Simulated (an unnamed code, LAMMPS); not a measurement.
## Localised basis functions on glassy 77SiO2-6B2O3-8CaO-8MgO (mol %) (142 atoms)

Wanted: errors and times of a linear-scaling basis for glassy 77SiO2-6B2O3-8CaO-8MgO (mol %) (142 atoms). A setting counts as converged where the r.m.s. difference of forces stays under 1 % of the r.m.s. force.

Main program and level: unnamed code; Kohn-Sham DFT, PBE, PAW (set soft_2), plane waves.

This is a report of a sequence of runs, with most program output left out.

### Step 1. Set-up

The cell holds 142 atoms: 37 Si, 6 B, 4 Ca, 4 Mg and 91 O. Its edges and angles: a = 12.352 Å, b = 12.352 Å, c = 12.352 Å, α = 90.0°, β = 90.0°, γ = 90.0°. 142 atoms (37 Si, 6 B, 4 Ca, 4 Mg, 91 O) placed at random at 2.31 g/cm³, melted at 3000 K for 20 ps at fixed volume with the Buckingham and Coulomb pair potential of Guillot and Sator (Geochim. Cosmochim. Acta 71, 1249 (2007)) with the boron terms of Wang et al. (J. Non-Cryst. Solids 498, 294 (2018)). Quenched from 3000 K to 300 K at 30 K/ps and fixed volume, held 10 ps at zero pressure.

Limits known from the start: The quench rate of 30 K/ps is orders of magnitude faster than experiment, which tends to freeze in extra defects. The starting topology of bonds comes from the classical model, and needn't be the one that DFT or experiment would give. Sampling is at Γ alone, for a cell whose shortest periodic width is 12 Å.

### Step 2. Making the structure

A classical potential makes the cell, at a small fraction of what the same run would cost in DFT.

This step: classical MD, Buckingham and Coulomb pair potential of Guillot and Sator (Geochim. Cosmochim. Acta 71, 1249 (2007)) with the boron terms of Wang et al. (J. Non-Cryst. Solids 498, 294 (2018)) (LAMMPS 22 Jul 2025 - Update 4).

The input, in.lmp:

```
# melt-quench of Si37B6Ca4Mg4O91
units metal
atom_style charge
boundary p p p
region box block 0 12.6576 0 12.6576 0 12.6576
create_box 5 box
mass 1 28.0850   # Si
mass 2 10.8100   # B
mass 3 40.0780   # Ca
mass 4 24.3050   # Mg
mass 5 15.9990   # O
create_atoms 1 random 37 896136 NULL overlap 1.5 maxtry 2000
create_atoms 2 random 6 896143 NULL overlap 1.5 maxtry 2000
create_atoms 3 random 4 896150 NULL overlap 1.5 maxtry 2000
create_atoms 4 random 4 896157 NULL overlap 1.5 maxtry 2000
create_atoms 5 random 91 896164 NULL overlap 1.5 maxtry 2000
pair_style buck/coul/long 9.0
pair_coeff * * 0.0 1.0 0.0
pair_coeff 1 5 50306.10 0.161 46.2978   # Si-O
pair_coeff 2 5 206941.81 0.124 35.0018   # B-O
pair_coeff 3 5 155667.70 0.178 42.2597   # Ca-O
pair_coeff 4 5 32652.64 0.178 27.281   # Mg-O
pair_coeff 5 5 9022.79 0.265 85.0921   # O-O
pair_coeff 2 2 484.40 0.35 0.0   # B-B
pair_coeff 1 2 337.70 0.29 0.0   # Si-B
set type 1 charge 1.89
set type 2 charge 1.4175
set type 3 charge 0.945
set type 4 charge 0.945
set type 5 charge -0.945
kspace_style pppm 1.0e-4
neigh_modify delay 0 every 1 check yes
thermo_style custom step time temp pe press density
thermo_modify norm yes
# [... 17 lines left out ...]
fix md all nvt temp 3000 300 0.1
run 90000 post no
unfix md
thermo 3333
fix md all npt temp 300 300 0.1 iso 0 0 1
run 10000 post no
unfix md
write_dump all custom glass.dump id type xs ys zs modify sort id
```

Run with:

```console
> lmp -in in.lmp -log none -nocite
```

### Step 3. Plane-wave single point

This run is the reference for what follows, at a cutoff of 420 eV.

The input, input.yaml:

```yaml
crystal:
  lattice:
    - [12.35152, 0.0, 0.0]
    - [0.0, 12.35152, 0.0]
    - [0.0, 0.0, 12.35152]
  atoms:
    - { symbol: Si, position: [0.4654, 0.90386, 0.72198] }
    - { symbol: Si, position: [0.16178, 0.04027, 0.43538] }
    - { symbol: Si, position: [0.16072, 0.58002, 0.09455] }
    - { symbol: Si, position: [0.39781, 0.26706, 0.81166] }
    - { symbol: Si, position: [0.93643, 0.97688, 0.32656] }
    - { symbol: Si, position: [0.64198, 0.60606, 0.92137] }
    - { symbol: Si, position: [0.64211, 0.00608, 0.59902] }
    - { symbol: Si, position: [0.77415, 0.29074, 0.75192] }
    - { symbol: Si, position: [0.56486, 0.78306, 0.5412] }
    - { symbol: Si, position: [0.1466, 0.97572, 0.97148] }
    - { symbol: Si, position: [0.99126, 0.45748, 0.48969] }
    - { symbol: Si, position: [0.02943, 0.21812, 0.56845] }
    - { symbol: Si, position: [0.71574, 0.28616, 0.28199] }
    - { symbol: Si, position: [0.87087, 0.68574, 0.82797] }
    - { symbol: Si, position: [0.49437, 0.90827, 0.17766] }
    - { symbol: Si, position: [0.07912, 0.85464, 0.56336] }
    - { symbol: Si, position: [0.26619, 0.60139, 0.63095] }
    - { symbol: Si, position: [0.48747, 0.50761, 0.72877] }
    - { symbol: Si, position: [0.05171, 0.53129, 0.72926] }
    - { symbol: Si, position: [0.32829, 0.41654, 0.4776] }
    - { symbol: Si, position: [0.86524, 0.58796, 0.23291] }
    - { symbol: Si, position: [0.63283, 0.51202, 0.30719] }
    - { symbol: Si, position: [0.40367, 0.05585, 0.40832] }
    - { symbol: Si, position: [0.87427, 0.02067, 0.55246] }
    - { symbol: Si, position: [0.47191, 0.69406, 0.3159] }
    - { symbol: Si, position: [0.66785, 0.25373, 0.53136] }
    - { symbol: Si, position: [0.89639, 0.35676, 0.1342] }
    - { symbol: Si, position: [0.57959, 0.84955, 0.95171] }
    - { symbol: Si, position: [0.1706, 0.46556, 0.30332] }
    - { symbol: Si, position: [0.7052, 0.38347, 0.96758] }
    - { symbol: Si, position: [0.93432, 0.73976, 0.40803] }
    - { symbol: Si, position: [0.95541, 0.73062, 0.05521] }
    [... 104 atom lines left out ...]
    - { symbol: O, position: [0.96438, 0.85144, 0.11485] }
    - { symbol: O, position: [0.85682, 0.02983, 0.42173] }
    - { symbol: O, position: [0.20035, 0.27275, 0.06393] }
    - { symbol: O, position: [0.01501, 0.49503, 0.60911] }
    - { symbol: O, position: [0.05625, 0.75379, 0.47715] }
    - { symbol: O, position: [0.93547, 0.01461, 0.20173] }
kpoints:
  mp_grid: { grid: [1, 1, 1] }
hamiltonian:
  xc: pbe
scf:
  occupations: { method: fixed }
output:
  forces: true
  stress: true
  populations: true
  dos:
    method: { smearing: { sigma: 0.15 } }
    de: 0.1
    projected: { site_lists: { B: [B], Ca: [Ca], Mg: [Mg], O: [O], Si: [Si] } }
  eigenvalues: true
  write_density: true
  write_potential: true
  volumetric_format: npy
  elf: true
```

Run with:

```console
> dft run input.yaml --threads 4 --pin off --max-ram 8192MiB --backend cpu --events-out ev --progress --plain --runs-dir out
```

The job ended after 50 s (4 threads of Arm Neoverse V2, shared host; peak memory 2.9 GiB).

The program notes that the exchange-correlation potential is rough where the density is thin.

Read from the output:

| Property | Result |
| --- | --- |
| free energy | -91204.5330 eV |
| free energy per atom | -642.2854 eV/atom |
| SCF cycles | 10 |
| pressure | 1.021 GPa |
| r.m.s. force component | 1.116 eV/Å |
| longest force | 4.375 eV/Å |
| Fermi energy | 4.418 eV |
| gap (highest filled to lowest empty level) | 2.472 eV |
| spilling of the projection | 0.01276 |

The r.m.s. force component of 1.1 eV/Å and the pressure of 1.0 GPa set the scale for the differences below.

### Step 4. Support functions medium

With localised support functions most steps grow linearly with size, though the diagonalisation grows faster unless the density matrix is cut; this run measures error and cost at this size. Besides, the program derives a nominal cutoff of 464 eV for this run, against the reference's 420.

This step: Kohn-Sham DFT, PBE, PAW (set soft_2), localised support functions (medium) (unnamed code).

input.yaml, the sections that differ from step 3:

```yaml
scf:
  occupations: { method: fixed }
  eigensolver: { kind: { support_functions: { accuracy: medium } } }
  max_iter: 150
output:
  forces: true
  eigenvalues: true
# crystal, kpoints, hamiltonian: as in step 3
```

Elapsed: 3.1 min, on 4 threads; peak memory 5.4 GiB; 12 min of CPU time.

The program notes that the band table was not solved further than the SCF left it and it switched symmetry off.

Keys that differ from the reference: support_functions.accuracy = "medium" and scf.max_iter = 150.

Forces differ from the reference by 0.87 meV/Å r.m.s., 0.078 % of their size, well within a tolerance of 1 %; the energy by -5.0 meV/atom. It took 3.1 min and 14 cycles; the reference's time can't be set against it, since the two runs asked for unlike analyses.

### Step 5. Support functions low

The cell is solved in localised support functions.

This step: Kohn-Sham DFT, PBE, PAW (set soft_2), localised support functions (low) (unnamed code).

input.yaml, the sections that differ from step 4:

```yaml
scf:
  occupations: { method: fixed }
  eigensolver: { kind: { support_functions: { accuracy: low } } }
  max_iter: 150
# crystal, kpoints, hamiltonian, output: as in step 4
```

It took 2.9 min on 4 threads; peak memory 5.3 GiB.

Keys that differ from the reference: support_functions.accuracy = "low" and scf.max_iter = 150.

Forces differ from the reference by 0.92 meV/Å r.m.s., 0.082 % of their size, well within a tolerance of 1 %; the energy by -5.0 meV/atom. It took 2.9 min and 13 cycles; the reference's time can't be set against it, since the two runs asked for unlike analyses.

### Step 6. Support functions medium, radius 3.53 Å

The radius confines each support function; a larger one gives more freedom and more work per atom. Besides, the program derives a nominal cutoff of 464 eV for this run, against the reference's 420.

This step: Kohn-Sham DFT, PBE, PAW (set soft_2), localised support functions (medium) (unnamed code).

input.yaml, the sections that differ from step 5:

```yaml
scf:
  occupations: { method: fixed }
  eigensolver: { kind: { support_functions: { accuracy: medium, radius: 3.53 } } }
  max_iter: 150
# crystal, kpoints, hamiltonian, output: as in step 5
```

Run time: 3 min. Hardware: 4 threads; peak memory 5.2 GiB; 12 min of CPU time.

Keys that differ from the reference: support_functions.accuracy = "medium", support_functions.radius = 3.53 and scf.max_iter = 150.

Forces differ from the reference by 0.90 meV/Å r.m.s., 0.081 % of their size, well within a tolerance of 1 %; the energy by -5.0 meV/atom. It took 3 min and 14 cycles; the reference's time can't be set against it, since the two runs asked for unlike analyses.

### Step 7. A run with a doubtful setting

A doubtful change is made on purpose, to see how the program answers.

This step: Kohn-Sham DFT, gga, PAW (set soft_2), plane waves (unnamed code).

input.yaml, the sections that differ from step 6:

```yaml
hamiltonian:
  xc: gga
scf:
  occupations: { method: fixed }
  max_iter: 50
output:
  forces: true
# crystal, kpoints: as in step 6
```

Wall time 0.01 s (4 threads); peak memory 0.024 GiB.

The run ended with an error.

The program's message: “Error: YAML parse error: error: line 152 column 7: hamiltonian.xc: unknown variant `gga`, expected one of `lda`, `lda-pw`, `pw92`, `pbe`, `pbesol`, `rpbe`, `revpbe`, `blyp`, `pbe0`, `revpbe0`, `b3lyp` …”

The fault in the input: an unknown functional (hamiltonian.xc = "gga"). The fix is to type the functional by a name that the program lists.

### Step 8. Other settings

Changed here: scf.occupations.method = "methfessel_paxton" and scf.occupations.width = 0.15.

This step: Kohn-Sham DFT, PBE, PAW (set soft_2), plane waves (unnamed code).

The input, input.yaml:

```yaml
crystal:
  lattice:
    - [12.35152, 0.0, 0.0]
    - [0.0, 12.35152, 0.0]
    - [0.0, 0.0, 12.35152]
  atoms:
    [... the 142 atom lines of step 3 ...]
kpoints:
  mp_grid: { grid: [1, 1, 1], shift: [0.0, 0.0, 0.0] }
hamiltonian:
  xc: pbe
scf:
  occupations: { method: methfessel_paxton, width: 0.15 }
output:
  forces: true
  stress: true
  populations: true
  dos:
    method: { smearing: { sigma: 0.15 } }
    de: 0.1
    projected: { site_lists: { B: [B], Ca: [Ca], Mg: [Mg], O: [O], Si: [Si] } }
  eigenvalues: true
```

Wall time 50 s (4 threads); peak memory 2.9 GiB.

Forces differ from the reference by 0.003 meV/Å r.m.s., 3.0e-4 % of their size.

### Step 9. The ladder side by side

Differences are against the plane-wave reference (Kohn-Sham DFT, PBE, PAW (set soft_2), plane waves), whose r.m.s. force component is 1.12 eV/Å. Energies are set beside the reference only for runs with its functional, potentials and electron count. Times are for 4 threads of Arm Neoverse V2, shared host. The reference's time includes the DOS, ELF, the stress and grids, which some other runs skip.

```csv
run,"Δ force, r.m.s. (meV/Å)",share of r.m.s. force (%),Δ energy (meV/atom),Δ pressure (GPa),Δ gap (eV),cycles,time,host memory (GiB)
reference,-,-,-,-,-,10,50 s,2.9
support functions medium,0.868,0.0778,-4.97,-,-8.0e-4,14,3.1 min,5.4
support functions low,0.918,0.0823,-4.97,-,-0.001,13,2.9 min,5.3
"support functions medium, radius 3.53 Å",0.904,0.0811,-4.97,-,-0.0011,14,3 min,5.2
scf.occupations.method = "methfessel_paxton" and scf.occupations.width = 0.15,0.003,3.0e-4,0,0,0,10,50 s,2.9
```

### Step 10. What the reference run shows

With the settings judged, the reference run is read for its physics.

Neighbours are counted within 2.08 Å (O-Si), 1.83 Å (O-B), 3.22 Å (O-Ca), 2.42 Å (O-Mg).

Length of the force by element and coordination:

```csv
element,coordination,atoms,mean length of the force (eV/Å),spread,least,most
B,all,6,2.19,0.703,1.28,3.50
B,3,3,2.48,0.740,1.79,3.50
B,4,3,1.89,0.519,1.28,2.55
Ca,all,4,1.52,0.229,1.21,1.85
Ca,5,1,1.54,0,1.54,1.54
Ca,6,1,1.85,0,1.85,1.85
Ca,7,2,1.34,0.129,1.21,1.47
Mg,all,4,1.57,0.386,1.15,2.02
Mg,3,1,2.02,0,2.02,2.02
Mg,4,2,1.52,0.370,1.15,1.89
Mg,5,1,1.23,0,1.23,1.23
O,all,91,1.42,0.722,0.227,3.33
O,2,63,1.32,0.716,0.227,3.33
O,3,28,1.67,0.678,0.444,3.14
Si,all,37,2.40,0.944,0.267,4.37
```

Löwdin charges by element and coordination (they lack the spilled electrons, 0.071 e an atom on average):

```csv
element,coordination,atoms,mean charge (e),spread,least,most
B,all,6,0.604,0.0401,0.552,0.675
B,3,3,0.639,0.026,0.616,0.675
B,4,3,0.57,0.0131,0.552,0.583
Ca,all,4,1.80,0.0119,1.79,1.82
Ca,5,1,1.82,0,1.82,1.82
Ca,6,1,1.79,0,1.79,1.79
Ca,7,2,1.80,0.001,1.79,1.80
Mg,all,4,1.64,0.0122,1.62,1.65
Mg,3,1,1.62,0,1.62,1.62
Mg,4,2,1.65,0.0011,1.65,1.65
Mg,5,1,1.64,0,1.64,1.64
O,all,91,-0.790,0.105,-1.03,-0.569
O,2,63,-0.788,0.111,-1.03,-0.569
O,3,28,-0.796,0.0906,-1.03,-0.630
Si,all,37,1.75,0.0423,1.63,1.79
```

Density of states as counts of states in windows of 1 eV (from the Fermi level), total and the larger projections:

```csv
from (eV),to (eV),total,O p,Si p,O s
-18,-17,8.2,0.1,0.9,6.5
-17,-16,14.2,0.3,1.5,11.1
-16,-15,1.2,0.0,0.2,1.0
-15,-12,0.0,0.0,0.0,0.0
-12,-11,6.4,4.2,0.2,0.2
-11,-10,20.5,13.8,1.0,0.8
-10,-9,23.7,16.4,1.8,1.0
-9,-8,30.6,22.3,3.9,0.9
-8,-7,54.5,41.4,9.3,0.5
-7,-6,34.6,26.9,4.3,0.9
-6,-5,53.9,45.0,4.2,2.4
-5,-4,85.5,75.9,4.0,2.2
-4,-3,96.0,89.0,2.9,1.4
-3,-2,84.3,80.0,1.6,0.9
-2,-1,33.4,31.7,0.7,0.3
-1,0,21.7,20.4,0.5,0.2
0,1,1.0,1.0,0.0,0.0
1,2,0.0,0.0,0.0,0.0
2,3,4.4,0.3,0.2,0.3
3,4,13.0,0.5,0.8,0.6
4,5,28.9,1.6,3.4,2.3
```

With fixed occupations the program's Fermi level is the highest filled level; weight inside the gap is the broadening of levels at its edges.

Between -26 and -18 eV lie 182 more states.

The stored curve holds about 752 of the 792 electrons; the rest, give or take the few that broadening carries across the Fermi level, lie in deeper levels below its range.

The levels nearest the highest filled one (over half full), pooled over k-points and spins:

```csv
level less the highest filled one (eV),occupation
-0.585,2
-0.527,2
-0.436,2
-0.319,2
-0.283,2
0,2
2.47,0
2.78,0
3.09,0
3.25,0
3.38,0
3.47,0
```

ELF in the ab plane at fractional z = 0.220, with atoms of Si and B and Ca and O within 0.2 Å of it. It is the smooth field of the valence electrons, not physical close to the nuclei.

Ten even steps from '0' (0.00) to '9' (0.85), each cell a mean:
```
41001355425898972499899720000368988
10002344216987983146665310000012332
00037899733688752343210000000000000
00159989951132126998631000000000000
00048999841000148879973000000000000
00014676310010148989962000000000000
00000111001443125776420000000000000
00001111002554211111000023211221111
00036886200232112565410267742222221
00279889720000026999731379985121111
00389669830000037999731367774234531
10147888520000025765311222322599986
20012332100000001110146641002797798
10146775200000000002589985101589996
00388789510000000014899996101135641
00388689610000000002578873257763111
10158996212210000000012322797798311
10013421489971000000246642697798300
00000003999993000101599984269996200
00000002899982001223796796113431000
00013542256630001311588995100000111
20037998620000001212332321000025786
50038999841011000169984100110169999
61026899841478520388699610000389779
```
Columns run along a (12.4 Å), rows up along b (12.4 Å). Atoms in or near the plane, at fractional coordinates: Si at (0.87, 0.59), B at (0.55, 0.12), Ca at (0.29, 0.21), O at (0.65, 0.18), O at (0.16, 0.57), O at (0.83, 0.28), O at (0.58, 0.01), O at (0.15, 0.36).

Electrostatic potential energy in the ab plane at fractional z = 0.220, with atoms of Si and B and Ca and O within 0.2 Å of it. With pseudopotentials it is smooth inside the atoms' cores, unlike the true potential.

Values in eV, 13 rows by 16 columns, each cell a mean:
```
  7  10   6 -20 -18 -22 -22 -11 -16 -12   7   6   5   6  -1  -4
  9  11  -5 -18  -6   2   0 -15 -19   4   9   8   8   8   9   8
 10  11   0   0  10  10   9  -4 -31   4  10  10   9  10  10  10
  9  10  10  10  11  11   9   4  -1   9  11  10   9   8   8   9
  9   9   3   7  11  11   9   6   7  10  10   9   5 -15 -14   5
  8   5 -32 -13  10  11  11  10   2   6   5   6   0 -32 -31   2
  9   6  -3   1   8  10  11  11   9   4   1   7   7  -1 -28  -2
  9   5 -13   2   8   9   9  10  10   4 -19   3   8   5 -13   2
  9   1 -29  -2   6   6   7   9  10   8  -4  -5  -2 -10   0   5
 10  10   7   0 -22 -14   4   8   9   7  -3 -11 -14 -29   3   9
 10  10   8  -5 -35 -26   3   6  -5 -12 -35  -3   5   7   9  10
 10  11   8   4   1   2   7   4 -30 -22  -1   4   2   5   7   8
  8  11  -1  -7   6   7   8   6  -8 -28   3   3   1   4 -16 -23
```
Columns run along a (12.4 Å; values clipped at the 3rd and 97th percentile), rows up along b (12.4 Å). Atoms in or near the plane, at fractional coordinates: Si at (0.87, 0.59), B at (0.55, 0.12), Ca at (0.29, 0.21), O at (0.65, 0.18), O at (0.16, 0.57), O at (0.83, 0.28), O at (0.58, 0.01), O at (0.15, 0.36).

Mean Löwdin charges: B +0.60, Ca +1.80, Mg +1.64, O -0.79, Si +1.75 e (they miss 1.3 % of the electrons, so they add up to more than the cell's charge).

[end of part 1 of 2]

[Logs are printed without paths, hosts, clocks, repeated set-up lines and the standing remarks that a program may print on its own settings, such as how far it seeks lower states.]

[Hosts, paths, dates, database ids (printed as entryN), source tags and the programs' standing remarks are cut or masked in the printed files.]
